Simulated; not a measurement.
# ZnS: what the settings do to the optical spectrum, part 2 of 2

Aim: to see which settings the spectrum of ZnS depends on, and what each costs. The cell comes from an older database entry, whose edges can differ from later determinations, mostly by under a per cent.

DFT, PBE, plane-wave PAW, default files, scalar-relativistic, independent-particle optical response without local fields.

So far, electronic dielectric constant ε∞, mean over x, y and z (by symmetry where fewer were run): step 2 (spectrum) 6.30.

The database entry behind the starting cell differs from later determinations by our own check (about 0.1 % short), so it need not match the best structure at ambient conditions.

## Step 6: Scissors of 1.6 eV

File input.yaml:

```yaml
crystal:
  lattice:
    - [0.0, 2.702, 2.702]
    - [2.702, 0.0, 2.702]
    - [2.702, 2.702, 0.0]
  atoms:
    - { symbol: Zn, position: [0.75, 0.75, 0.75] }
    - { symbol: S, position: [0.0, 0.0, 0.0] }
kpoints:
  mp_grid: { grid: [8, 8, 8] }
scf:
  occupations: { method: fixed }
hamiltonian:
  xc: pbe
  pseudopotentials: { kind: paw }
output:
  optics:
    e_range: [0, 14]
    de: 0.05
    sigma: 0.1
    scissors: 1.6
    nscf_kmesh: { grid: [8, 8, 8] }
    bands: { spectra_wanted_up_to: 14 }
```

Started as:

```console
dft run input.yaml --threads 4 --pin off --max-ram 8192MiB --backend cpu --events-out ev --progress --plain --runs-dir out
```

Numbers of over 12 decimals in the logs are rounded to 6 here.

The log of the run:

```text
[...]
Crystal: 2 atoms, lattice volume = 39.454 Å³
Basis set: ecut = 420 eV, 749 PW (Γ)
Bands: 13, of which v1, the nominal top of the filled ones, is band 9 counted from 1 (8 counted from 0)
[...]
k-points: 29 of 512 (time reversal used)
[...]
SCF 1 converged in 8 iterations: F = -4222.729904 eV  dr2 = 3.71e-12
[...]
SCF converged after 8 iterations
Free energy (F): -4222.729904 eV
[...]
Fermi energy:    5.786927 eV
[...]
(head of the table of spectra)
# eps_inf(xx yy zz) = 5.203258 5.203258 5.203258
# eps_inf_bands = all
# eps_inf_summed_bands(xx yy zz) = 5.117209 5.117209 5.117209
# eps_inf_completed(xx yy zz) = 5.203258 5.203258 5.203258
# k_sum = mesh_cells
# eps2_relative_error = 0.0016
# eps_inf_relative_error = 0.0042
# f_sum_n_eff(xx yy zz) = 8.109274 8.109274 8.109274 of n_electrons = 18.000000
# f_sum_n_eff_momentum_only(xx yy zz) = 9.010444 9.010444 9.010444
# n_bands = 21
# n_bands_set_by = photon_energy
# valid_up_to_ev = 21.413873
# evaluated_top_ev = 40.550000
# all_electron_strengths = true
# band_completion = completed
# lanczos_steps = 7
# wanted_up_to_ev = 14.000000
# change_inside_cells = 0.0001 (estimated)
```

It took 8.5 s on 4 threads of Intel Xeon at 2.50GHz (Skylake/Cascade Lake), shared host; peak memory 0.5 GiB; 25 s of CPU time.

Read-outs, printed or worked out from the files:

- electronic dielectric constant ε∞, mean over x, y and z (by symmetry where fewer were run): 5.203
- absorption onset, first axis (α over 10⁴ cm⁻¹, or the direct gap if that lies higher): 3.709 eV
- main peak of Im epsilon, first axis: 7.540 eV
- photocurrent from vertical transitions in a film 500 nm thick on a perfect mirror (two passes), AM1.5G, no front reflection, all carriers collected: 0.1567 mA/cm²
- least direct gap on the mesh: 3.709 eV
- bands summed: 21
- spectra valid up to: 21.41 eV
- electrons in the f-sum: 8.109

The Im ε has structure finer than the step of the table below, so its rows give means over 0.5 eV, whole bins alone (the curve runs from 0 to 14 eV). Peaks (eV: height): base run 5.95: 21.8, 7.40: 10.6; scissors of 1.6 eV 7.55: 21.8, 9.00: 10.6.

The runs together. Im ε against photon energy; means over each step:

```
photon energy (eV)  base run  scissors of 1.6 eV
               1.5         0                   0
               2.0     0.115                   0
               2.5     0.823                   0
               3.0      1.23                   0
               3.5      1.73              0.0345
               4.0      3.81               0.702
               4.5      6.18                1.15
               5.0      5.41                1.60
               5.5      6.90                2.99
               6.0      16.7                6.26
               6.5      9.48                5.50
               7.0      6.71                5.85
               7.5      9.34                16.3
               8.0      7.51                10.4
               8.5      5.08                6.81
               9.0      3.81                9.00
               9.5      2.79                8.01
              10.0      2.49                5.44
              10.5      2.80                4.03
              11.0      2.03                2.95
              11.5      1.59                2.47
              12.0      1.58                2.80
              12.5      1.36                2.21
              13.0      1.09                1.62
              13.5      1.06                1.58
```

ε∞ goes from 6.30 to 5.20, the least direct gap goes from 2.11 to 3.71 eV, the onset goes from 2.14 to 3.71 eV and the main peak goes from 5.94 to 7.54 eV, at about the same cost.

## Step 7: Scissors of 2 eV

input.yaml, as its differences from that of step 6:

```diff
@@ -20,3 +20,3 @@
     sigma: 0.1
-    scissors: 1.6
+    scissors: 2.0
     nscf_kmesh: { grid: [8, 8, 8] }
```

The log of the run:

```text
[...]
Crystal: 2 atoms, lattice volume = 39.454 Å³
Basis set: ecut = 420 eV, 749 PW (Γ)
Bands: 13, of which v1, the nominal top of the filled ones, is band 9 counted from 1 (8 counted from 0)
[...]
k-points: 29 of 512 (time reversal used)
[...]
SCF 1 converged in 8 iterations: F = -4222.729904 eV  dr2 = 3.71e-12
[...]
SCF converged after 8 iterations
Free energy (F): -4222.729904 eV
[...]
Fermi energy:    5.786927 eV
[...]
(head of the table of spectra)
# eps_inf(xx yy zz) = 5.001916 5.001916 5.001916
# eps_inf_bands = all
# eps_inf_summed_bands(xx yy zz) = 4.916553 4.916553 4.916553
# eps_inf_completed(xx yy zz) = 5.001916 5.001916 5.001916
# k_sum = mesh_cells
# eps2_relative_error = 0.0016
# eps_inf_relative_error = 0.0042
# f_sum_n_eff(xx yy zz) = 8.109274 8.109274 8.109274 of n_electrons = 18.000000
# f_sum_n_eff_momentum_only(xx yy zz) = 9.010444 9.010444 9.010444
# n_bands = 21
# n_bands_set_by = photon_energy
# valid_up_to_ev = 21.813873
# evaluated_top_ev = 40.950000
# all_electron_strengths = true
# band_completion = completed
# lanczos_steps = 7
# wanted_up_to_ev = 14.000000
# change_inside_cells = 0.0001 (estimated)
```

Elapsed: 8.2 s, on 4 threads; peak memory 0.51 GiB; 25 s of CPU time.

Read-outs, printed or worked out from the files:

* electronic dielectric constant ε∞, mean over x, y and z (by symmetry where fewer were run): 5.002
* absorption onset, first axis (α over 10⁴ cm⁻¹, or the direct gap if that lies higher): 4.109 eV
* main peak of Im epsilon, first axis: 7.940 eV
* least direct gap on the mesh: 4.109 eV
* spectra valid up to: 21.81 eV

The Im ε has structure finer than the step of the table below, so its rows give means over 0.5 eV, whole bins alone (the curve runs from 0 to 14 eV). Peaks (eV: height): base run 5.95: 21.8, 7.40: 10.6; scissors of 2 eV 7.95: 21.8, 9.40: 10.6.

The runs together. The Im ε by photon energy; means over each step:

```
photon energy (eV)  base run  scissors of 2 eV
               1.5         0                 0
               2.0     0.115                 0
               2.5     0.823                 0
               3.0      1.23                 0
               3.5      1.73                 0
               4.0      3.81             0.114
               4.5      6.18             0.823
               5.0      5.41              1.23
               5.5      6.90              1.73
               6.0      16.7              3.80
               6.5      9.48              6.18
               7.0      6.71              5.42
               7.5      9.34              6.90
               8.0      7.51              16.7
               8.5      5.08              9.48
               9.0      3.81              6.71
               9.5      2.79              9.34
              10.0      2.49              7.51
              10.5      2.80              5.08
              11.0      2.03              3.81
              11.5      1.59              2.79
              12.0      1.58              2.49
              12.5      1.36              2.80
              13.0      1.09              2.03
              13.5      1.06              1.59
```

ε∞ goes from 6.30 to 5.00, the least direct gap goes from 2.11 to 4.11 eV, the onset goes from 2.14 to 4.11 eV and the main peak goes from 5.94 to 7.94 eV, at about the same cost.

## Step 8: The ladder

Times are for 4 threads of Intel Xeon at 2.50GHz (Skylake/Cascade Lake), shared host. Results by setting:

```
no.                 run  least direct gap on the mesh (eV)  absorption onset, first axis (α over 10⁴ cm⁻¹, or the direct gap if that lies higher) (eV)  electronic dielectric constant ε∞, mean over x, y and z (by symmetry where fewer were run)  main peak of Im epsilon, first axis (eV)   time  memory (GiB)
  1            spectrum                              2.109                                                                                       2.145                                                                                       6.304                                     5.940    7 s          0.51
  2  scissors of 0.4 eV                              2.509                                                                                       2.529                                                                                       5.971                                     6.340  7.4 s          0.51
  3  scissors of 0.8 eV                              2.909                                                                                       2.917                                                                                       5.682                                     6.740  7.9 s          0.51
  4  scissors of 1.2 eV                              3.309                                                                                       3.309                                                                                       5.428                                     7.140  7.9 s          0.51
  5  scissors of 1.6 eV                              3.709                                                                                       3.709                                                                                       5.203                                     7.540  8.5 s          0.50
  6    scissors of 2 eV                              4.109                                                                                       4.109                                                                                       5.002                                     7.940  8.2 s          0.51
```

## Step 9: Summary of results

```
electronic dielectric constant ε∞, mean over x, y and z (by symmetry where fewer were run) (independent particles)                                  : 6.30
absorption onset, first axis (α over 10⁴ cm⁻¹, or the direct gap if that lies higher)                                                               : 2.14 eV
main peak of Im epsilon, first axis                                                                                                                 : 5.94 eV
photocurrent from vertical transitions in a film 500 nm thick on a perfect mirror (two passes), AM1.5G, no front reflection, all carriers collected : 11.3 mA/cm²
```

In words: ε∞ moves most in “scissors of 2 eV” (-21 %), “scissors of 1.6 eV” (-17 %) and “scissors of 1.2 eV” (-14 %). The absorption coefficient passes 10⁴ cm⁻¹ at 2.14 eV, inside the visible range. Across the runs of step 8 the least direct gap on the mesh runs from 2.11 eV (spectrum) to 4.11 eV (scissors of 2 eV). Excitons and phonon-assisted transitions are missing, and so are local fields; PBE gaps are as a rule too small, which pulls the onset down and ε∞ up. In the base run ε includes the program's bounded estimate of what the bands above those summed add.

[Logs are printed without paths, hosts, clocks, repeated set-up lines and the standing remarks that a program may print on its own settings, such as how far it seeks lower states.]

[Hosts, paths, dates, database ids (printed as entryN), source tags and the programs' standing remarks are cut or masked in the printed files.]
